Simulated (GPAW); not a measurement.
An input for GPAW 26.7.0 (LiBr (Fm-3m)):

```python
import json
import numpy as np
from gpaw.mpi import world
from gpaw.response.g0w0 import G0W0

gw = G0W0('full.gpw',
    filename='gw',
    kpts=[0],
    bands=(0, 8),
    ecut=140,
    nbands=156,
    integrate_gamma='WS',
    ppa=True)
gw.calculate()
res = {mode: {k: v for k, v in r.items() if k != 'sigma_eskwn'}
       for mode, r in gw.all_results.items()}

if world.rank == 0:
    with open('result.json', 'w') as f:
        json.dump(res, f, default=lambda x: x.tolist())
```

```sh
mpirun -n 8 gpaw python run.py
```

The stored states that it reads are on a 6×6×6 mesh. The structure is cubic, space group Fm-3m (No. 225). Conventional cell: a = 5.501 Å, b = 5.501 Å, c = 5.501 Å, α = 90.00°, β = 90.00°, γ = 90.00°. Nearest to Li lie 6 Br at 2.75 Å. Nearest to Br lie 6 Li at 2.75 Å. Farther neighbours and most contacts between anions are not listed.

Estimate wall time and host memory on 8 MPI ranks of AMD EPYC 7B13 (Zen 3), shared host.

It took 85 s; on shared hardware allow 43 s to 2.8 min. Peak host memory was 2.2 GiB.

The screening grows as filled bands × empty bands × pairs of k points, times the square of the screening basis for the matrix.

[Paths, hosts, dates, memory and timing lines, banners, echoed tables and standing remarks are left out of the program output.]

[Logs are printed without paths, hosts, clocks, repeated set-up lines and the standing remarks that a program may print on its own settings, such as how far it seeks lower states.]

[Runs of the session that timed out or met a known fault of the program may be left out.]

[Hosts, paths, dates, database ids (printed as entryN), source tags and the programs' standing remarks are cut or masked in the printed files.]
